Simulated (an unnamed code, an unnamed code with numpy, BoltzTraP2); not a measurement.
## NaYS2: polar coupling, polarons and model mobilities

Wanted: Fröhlich constants, polaron energies and a first estimate of mobilities in NaYS2.

Calculated with the unnamed code; DFT LDA, scalar-relativistic, plane waves, PAW.

### Step 1. Starting point

It takes space group R-3m (No. 166, trigonal). The conventional cell has a = 3.960 Å, b = 3.960 Å, c = 19.867 Å, α = 90.00°, β = 90.00°, γ = 120.00°. Na has 6 S at 2.91 Å nearest. Nearest to Y lie 6 S at 2.74 Å. Nearest to S lie 3 Y at 2.74 Å and 3 Na at 2.91 Å. Farther neighbours and most contacts between anions are not listed.

### Step 2. Run at the given cell

The cell keeps its given size, so that the results do not carry the functional's error in volume. The ions relax in it.

input.yaml

```yaml
crystal:
  lattice:
    - [1.9802, 1.143269, 6.622333]
    - [-1.9802, 1.143269, 6.622333]
    - [0.0, -2.286538, 6.622333]
  atoms:
    - { symbol: Na, position: [1.0, 0.0, 0.0] }
    - { symbol: "Y", position: [0.5, 0.5, 0.5] }
    - { symbol: S, position: [0.2426, 0.2426, 0.2426] }
    - { symbol: S, position: [0.7574, 0.7574, 0.7574] }
kpoints:
  mp_grid: { grid: [9, 9, 9] }
hamiltonian:
  xc: lda
scf:
  occupations: { method: gaussian, width: 0.02 }
output:
  forces: true
  stress: true
  eigenvalues: true
  populations: true
  write_density: true
  write_potential: true
  elf: true
  volumetric_format: npy
relax:
  adjacent_minimum: "off"
  f_tol: 0.001
  max_steps: 60
```

Command:

```
$ dft run input.yaml --threads 2 --pin off --max-ram 5120MiB --backend cpu --events-out ev --progress --plain --runs-dir out
```

Numbers of over 12 decimals in the logs are rounded to 6 here.

Output:

```text
[...]
atoms:
    - { symbol: Na, position: [1.0, -5.551115123125783e-17, 0.0] }
    - { symbol: Y, position: [0.5, 0.5, 0.5] }
    - { symbol: S, position: [0.241509, 0.241509, 0.241509] }
    - { symbol: S, position: [0.758491, 0.758491, 0.758491] }
--- Löwdin populations: 4 sites ---
  site symbol       q [e]
     0     Na      8.3410
     1      Y     10.3544
     2      S      6.5991
     3      S      6.5991
  spilling = 0.003322 (of n_electrons = 32.000000)
[key lines of the parts left out:]
SCF converged after 4 iterations
Free energy (F): -6958.869224 eV
Fermi energy:    6.528824 eV
P = ⅓ Tr σ = -2.6772 GPa (-26.772 kbar)
```

Run time: 17 s. Hardware: 2 threads of Arm Neoverse V2, shared host; peak memory 0.44 GiB.

The steps of the relaxation:

```csv
step,energy less that of the first step (eV),largest force component (eV/Å)
1,0.0000,0.1772
2,0.0017,0.2142
3,-0.0038,0.0046
4,-0.0038,0.0000
```

Relaxation step 2 was tried and not accepted.

The run keeps the 12 symmetry operations that it works with, so distortions that break them were not tested.

The atoms that moved most (Å):

```csv
atom,dx,dy,dz,length
S3,0.000,0.000,-0.022,0.022
S4,0.000,0.000,0.022,0.022
```

Numbers from this step:

```
free energy                         : -6958.8692 eV
pressure                            : -2.677 GPa
energy per atom                     : -1739.7173 eV
volume per atom                     : 22.49 Å³
VBM k                               : 0, 0, 0
CBM k                               : 0.1111, -0.4444, -0.4444
gap on the ground-state mesh        : 2.176 eV
direct gap on the ground-state mesh : 2.997 eV
```

The relaxation ends 1.0 meV an atom lower, with a largest force component of 3.6e-5 eV/Å.

### Step 3. Curvature at the band edges

The curvature is taken from levels at small steps around each extremum, in 13 directions and at two step lengths.

input.yaml

```yaml
crystal:
  lattice:
    - [1.9801999974, 1.1432690015, 6.622333]
    - [-1.9801999974, 1.1432690015, 6.622333]
    - [0.0, -2.286538003, 6.622333]
  atoms:
    - { symbol: Na, position: [1.0, 0.0, 0.0] }
    - { symbol: "Y", position: [0.5, 0.5, 0.5] }
    - { symbol: S, position: [0.2415094488, 0.2415094488, 0.2415094488] }
    - { symbol: S, position: [0.7584905512, 0.7584905512, 0.7584905512] }
kpoints:
  mp_grid: { grid: [9, 9, 9] }
hamiltonian:
  xc: lda
scf:
  occupations: { method: gaussian, width: 0.01 }
  n_extra_bands: 10
output:
  eigenvalues: true
  eigenstates:
    kpoints:
      - [3.465e-06, -0.499998018, -0.499998018]
      - [0.002524734, -0.502519287, -0.499998018]
      - [0.00145912, -0.498542363, -0.502909329]
      - [0.008435281, -0.491566202, -0.491566202]
      - [0.002815575, -0.500751521, -0.502056626]
      - [0.000756967, -0.502810128, -0.497939411]
      - [0.007748466, -0.49581863, -0.494035824]
      - [-0.004175923, -0.507743019, -0.505960213]
      [... 98 more points cut here ...]
checkpoint:
  read: start.run
  write: ck
  compress: false
  write_wavefunctions: false
  write_every: 100000
```

Output:

```text
Warning: checkpoint.read: basis.fft_grid_basis: the saved state records [[1, -1, 0], [0, 1, 0], [0, -1, 1]]; without it this run's FFT boxes would lie on [[1, 0, -1], [0, 1, -1], [0, 0, 1]]; this run lays them on the saved basis, on which the saved density and orbitals are stored
[...]
Crystal: 4 atoms, lattice volume = 89.954 Å³
Basis set: ecut = 420 eV, 1763 PW (Γ), FFT grids on a1−a2, a2, −a2+a3
[...]
--- Band table (eV; the first three rows and the last of 85) ---
  k-point 0: bands = [... 12 lower, 3.7667, 5.2763, 5.4408, 5.4408, 8.8061, 8.8061, 9.2745, 9.3292, ... 6 higher]
  k-point 1: bands = [... 12 lower, 3.8062, 4.8831, 5.2833, 5.3355, 8.7268, 9.0692, 9.3581, 9.8453, ... 6 higher]
  k-point 2: bands = [... 12 lower, 3.8624, 3.8832, 4.9866, 5.1960, 8.4824, 9.6280, 9.6396, 10.3556, ... 6 higher]
  k-point 84: bands = [... 12 lower, 3.8594, 4.4824, 4.8638, 5.1843, 8.6579, 9.0937, 9.3704, 10.2904, ... 6 higher]
[key lines of the parts left out:]
SCF converged after 3 iterations
Free energy (F): -6958.869224 eV
Fermi energy:    6.528900 eV
```

Elapsed: 8.3 s, on 2 threads; peak memory 0.43 GiB; 16 s of CPU time.

This step gave:

```
gap                             : 2.147 eV
least direct gap at the extrema : 2.974 eV
```

Principal masses from central differences at 0.008 and 0.03 1/Å; none where several bands meet, where no mass tensor could be fitted or where the gap at the point is too small for a parabola. Band extrema:

```csv
band,point,k1,k2,k3,valleys in the zone,degeneracy,E - E_VBM (eV),direct gap there (eV),m1 (m_e),m2 (m_e),m3 (m_e),DOS mass of one valley (m_e),conductivity mass (m_e),non-parabolicity (1/eV)
conduction,F,0,-0.5,-0.5,3,1,2.147,2.974,0.335,0.481,2,0.686,0.539,-
valence,Γ,0,0,0,1,2,0,3.365,-,-,-,-,-,-
```

The refined gap is 2.147 eV, 29 meV under the value on the ground-state mesh, which misses an extremum.

### Step 4. Deformation potentials

Levels of different cells share no zero. Differences between bands need none; single edges are taken against a deep semicore band.

This step: DFT LDA, scalar-relativistic, plane waves, PAW (unnamed code with numpy post-processing).

Numbers from this step:

```yaml
conduction_volume_potential: 5.39 eV, from the deepest semicore band
valence_volume_potential: 2.596 eV, from the deepest semicore band
longitudinal_constants: 102.8, 102.8, 59.8 GPa, along x, y and z of the run's Cartesian frame, ions relaxed
modulus_for_uniform_scaling_voigt: 42.2 GPa
bulk_modulus: 39.3 GPa
volume_deformation_potential_of_the_gap: 2.794 eV, dE_gap/dlnV
pressure_coefficient_of_the_gap: -53 meV/GPa
```

Central differences at +-0.005; hydro per unit volume strain; mean over a degenerate set; potential at the nuclei: smooth potential under a Gaussian of 0.2 Å, mean over atoms; neither reference gives absolute potentials. Deformation, by row:

```csv
strain,band,point,kx (Å⁻¹),ky (Å⁻¹),kz (Å⁻¹),"dE/d(strain), from the electrostatic potential at the nuclei (eV)",the same from the deepest semicore band (eV),lowest branch less the mean (eV),highest branch less the mean (eV)
hydro,conduction,F,0.793,0.458,-0.316,-,5.39,-,-
hydro,valence,Γ,0,0,0,-,2.596,0,0
xx,conduction,F,0.793,0.458,-0.316,-,4.81,-,-
xx,conduction,F,0,-0.916,-0.316,-,5.762,-,-
xx,valence,Γ,0,0,0,-,1.051,-1.963,1.963
zz,conduction,F,0.793,0.458,-0.316,-,5.812,-,-
zz,valence,Γ,0,0,0,-,5.646,0,0
```

One per cent more volume, by uniform scaling, moves the gap of 2.15 eV by +28 meV.

### Step 5. Linear response at Γ

Polar scattering is set by the two dielectric constants and the longitudinal optical modes, which linear response at the zone centre gives.

This step: DFT LDA, scalar-relativistic, plane waves, PAW (unnamed code).

input.yaml, the sections that differ from step 3:

```yaml
scf:
  occupations: { method: fixed }
output:
  eigenvalues: true
phonons:
  method: dfpt
  dielectric: true
  rigid_motions: translations
# crystal, kpoints, hamiltonian: as in step 3
# checkpoint: removed
```

Output:

```text
[...]
Crystal: 4 atoms, lattice volume = 89.954 Å³
Basis set: ecut = 420 eV, 1763 PW (Γ), exchange–correlation on 96×96×96 points (8 copies of the dense FFT grid, shifted against one another)
Bands: 20, of which v1, the nominal top of the filled ones, is band 16 counted from 1 (15 counted from 0)
Symmetry: 12 space group operations
k-points: 205 of 729 (irreducible under 2 space group operations, time reversal used)
[...]
optical modes at Γ + LO–TO along q̂ = [1.0000, 0.0000, 0.0000]:
      ω (cm⁻¹)  modes    IR ((D/Å)²/amu)
[...]
optical modes at Γ + LO–TO along q̂ = [0.0000, 1.0000, 0.0000]:
      ω (cm⁻¹)  modes    IR ((D/Å)²/amu)
[...]
optical modes at Γ + LO–TO along q̂ = [0.0000, 0.0000, 1.0000]:
      ω (cm⁻¹)  modes    IR ((D/Å)²/amu)
[...]
208.89      1             1.5436
        209.28      2             0.0000
        264.14      1             0.0000
        310.47      1             6.8033
[key lines of the parts left out:]
SCF converged after 9 iterations
Free energy (F): -6958.869227 eV
Fermi energy:    5.440742 eV
```

The job ended after 5.1 min (2 threads; peak memory 1.8 GiB; 10 min of CPU time).

Numbers from this step:

| Quantity | Value |
| --- | --- |
| point group | -3m |

ε∞:

```
5.88 0.00 0.00
0.00 5.88 0.00
0.00 0.00 4.44
```

ε₀ (ions relaxed, fixed cell):

```
16.54  0.00  0.00
 0.00 16.54  0.00
 0.00  0.00 10.23
```

Born charge (rows field, columns displacement) (e), principal values of the symmetric part by kind of site:

```csv
atom,atoms with these values,low,middle,high,mean
Na1,1,1.08,1.08,1.66,1.27
Y2,1,1.92,4.27,4.27,3.49
S3,2,-2.68,-2.68,-1.79,-2.38
```

In full for Y2:

```
4.27 0.00 0.00
0.00 4.27 0.00
0.00 0.00 1.92
```

No LO-TO term; unit eigenvectors of the mass-weighted matrix. Modes at Γ, with each element's share of the kinetic energy:

```csv
mode,frequency (cm⁻¹),symmetry,Na %,Y %,S %
1,0.0,-,13,51,36
2,0.0,-,13,51,36
3,0.0,-,13,51,36
4,112.9,Eu,83,17,0
5,112.9,Eu,83,17,0
6,162.7,A2u,81,1,18
7,190.8,Eu,4,33,63
8,190.8,Eu,4,33,63
9,209.3,Eg,0,0,100
10,209.3,Eg,0,0,100
11,262.6,-,6,48,46
12,264.1,-,0,0,100
```

Displacements in mode 4 (112.9 cm⁻¹), the largest set to 1:
```
Na1  0.00  1.00  0.00
Y2   0.00 -0.23  0.00
S3   0.00 -0.04  0.00
S4   0.00 -0.04  0.00
```

Displacements in mode 11 (262.6 cm⁻¹), the largest set to 1:
```
Na1  0.00  0.00 -0.58
Y2   0.00  0.00  0.87
S3   0.00  0.00 -1.00
S4   0.00  0.00 -1.00
```

The ions raise the dielectric constant from 5.40 to 14.4, as means over the axes. At Γ itself the modes leave out the LO-TO term; with it the longitudinal polar modes lie above their transverse partners.

### Step 6. Models fed with these numbers

The masses and dielectric data now enter closed formulas: Feynman's polaron for polar coupling, and, with the potentials and the stiffness, relaxation times for acoustic, polar and impurity scattering.

This step: DFT LDA, scalar-relativistic, plane waves, PAW (unnamed code with numpy post-processing).

This step gave:

```
electron hydrogenic level          : 35.2 meV, effective-mass donor or acceptor, conductivity mass and static constant
electron bohr radius               : 14.2 Å
Fröhlich estimate of the gap shift : -161.8 meV, zero-point, weak-coupling estimate
```

Parabolic valleys; elastic rates added, polar scattering with in-scattering (Rode's ladder). Holes at 300 K, model:

```csv
n = N_ionised (cm^-3),mobility (cm²/Vs),|S| (uV/K),conductivity (S/cm),power factor (uW/cm K²)
1.00e15,18.4,1137,0.00295,0.00382
1.00e16,18.4,939,0.0295,0.026
1.00e17,18.1,741,0.291,0.16
1.00e18,17,547,2.72,0.816
1.00e19,14.5,360,23.2,3
1.00e20,12.5,183,201,6.74
```

Isotropic Froehlich model, one effective LO mode; binding, v, w, mass and radius near 0 K, while the mobility takes v and w at 300 K. Polarons, by row:

```csv
carrier,Froehlich alpha,alpha hw (meV),Feynman binding energy (meV),v,w,model mass v²/w² (band masses),radius (Å),Hellwarth mobility at 300 K (cm²/Vs)
electron,1.82,69,71,3.17,2.7,1.38,22.4,26.3
hole,2.45,92.8,96.5,3.27,2.6,1.59,14.2,8.85
```

300 K, model. Table of mobility, hole, mobility by carriers:

```csv
carriers (cm^-3),"mobility, hole, mobility (cm²/Vs)"
1.0e15,18.4
1.0e16,18.4
1.0e17,18.1
1.0e18,17
1.0e19,14.5
1.0e20,12.5
```

Models at n = N_ionised = 1e16 cm^-3; no intervalley or optical deformation scattering. Electron mobility, Hellwarth polaron against temperature:

```csv
temperature (K),"electron mobility, Hellwarth polaron (cm²/Vs)"
100,249
150,77.8
200,44.8
300,26.3
400,20.2
500,17.2
700,14
```

Models at n = N_ionised = 1e16 cm^-3; no intervalley or optical deformation scattering. Hole mobility against temperature; values in cm²/Vs:

```csv
temperature (K),Hellwarth polaron,acoustic,polar optical,impurity,total
100,82.7,2920,557,10800,412
150,25.8,1590,111,17700,100
200,14.9,1030,46.6,25400,43.9
300,8.85,562,19.1,42400,18.4
400,6.89,365,12.5,61400,12
500,5.91,261,9.79,82000,9.39
700,4.9,158,7.49,1.3e5,7.07
```

Formulas: α = (e²/4πε₀ħ)(1/ε∞ − 1/ε₀)√(m/2ħω) with the density-of-states mass of one valley; Feynman's variational v and w at temperature (Ōsaka), with Hellwarth's mobility on the conductivity mass; acoustic rate ∝ D² kT g(E)/C; Brooks–Herring impurities; elastic rates added at each energy, and the polar term solved with its in-scattering on Rode's ladder of energies E ± ħω; hydrogenic level 13.6 eV · m/ε₀² on the conductivity mass. The relaxation-time rows were computed again from the same inputs, since a first pass had left out the in-scattering and read low.

The models took:

| Quantity | Value |
| --- | --- |
| masses from | DFT LDA, scalar-relativistic, plane waves, PAW  |
| coupling from | DFT LDA, scalar-relativistic, plane waves, PAW  |
| ε∞ | 5.399  |
| ε static | 14.43  |
| LO energy | 37.92 meV, effective (Hellwarth-Biaggio B) |
| longitudinal modulus | 88.4 GPa |
| potential reference | deepest semicore band  |
| electron DOS mass | 0.686 m_e, one valley and band |
| electron conductivity mass | 0.539 m_e |
| electron valleys or bands | 3  |
| hole DOS mass | 1.24 m_e, one valley and band |
| hole conductivity mass | 1.03 m_e |
| hole valleys or bands | 2  |
| hole deformation potential | 2.6 eV (0.5 at least) |

### Step 7. Results

| Quantity | Value |
| --- | --- |
| electron polaron | α = 1.82, binding 71 meV, Hellwarth mobility (polar modes) 26.3 cm²/Vs at 300 K |
| hole polaron | α = 2.45, binding 96.5 meV, Hellwarth mobility (polar modes) 8.85 cm²/Vs at 300 K |
| hole mobility, model, 300 K, 1e17 cm⁻³ | 18.1 cm²/Vs |
| electron hydrogenic level | 35.2 meV, effective-mass donor or acceptor, conductivity mass and static constant |
| electron bohr radius | 14.2 Å |
| Fröhlich estimate of the gap shift | -161.8 meV, zero-point, weak-coupling estimate |

What this shows: The relaxation-time mobilities include in-scattering, computed again from the inputs after a first pass without it. Both carriers couple with intermediate strength, and form large polarons of raised mass. No relaxation-time mobility is given for the electron: the model takes no shear part into its acoustic potential for this edge. The continuum model cannot tell whether a carrier traps itself on a few atoms, as holes do in many halides and oxides. Two models stand side by side: the polaron model dresses the carrier and counts polar modes alone, while the relaxation-time model keeps the bare mass and adds acoustic and impurity scattering, so their mobilities need not agree. Hellwarth's formula also reads low where kT is well under the phonon energy, by about 3kT/2ħω. For holes at 300 K and 1e16 cm⁻³ the polar optical scattering limits the model's mobility. The pressure coefficient in the table follows from the strain along each axis, since pressure strains this cell unevenly. The masses differ strongly by direction, which one averaged mobility hides. These are closed-form models on parabolic, isotropic bands, good for trends. They leave out intervalley, optical deformation and piezoelectric scattering, so where polar coupling is weak the mobilities can be several times too high, for holes up to ten times. Semilocal functionals usually give gaps that are too small, and light masses that are too light along with them. Spin–orbit coupling is left out, which can shift and split bands of the heavier elements. The cell is held at the given size, where this functional leaves a pressure of -2.7 GPa; gaps, masses and elastic constants belong to that cell. Below cubic symmetry pressure strains the axes unequally, so the pressure coefficient is built from the potentials along the axes and differs from −a/B.

[Launcher and loader lines and one remark on files are left out of these logs.]

[Logs are printed without paths, hosts, clocks, repeated set-up lines and the standing remarks that a program may print on its own settings, such as how far it seeks lower states.]

[Hosts, paths, dates, database ids (printed as entryN), source tags and the programs' standing remarks are cut or masked in the printed files.]
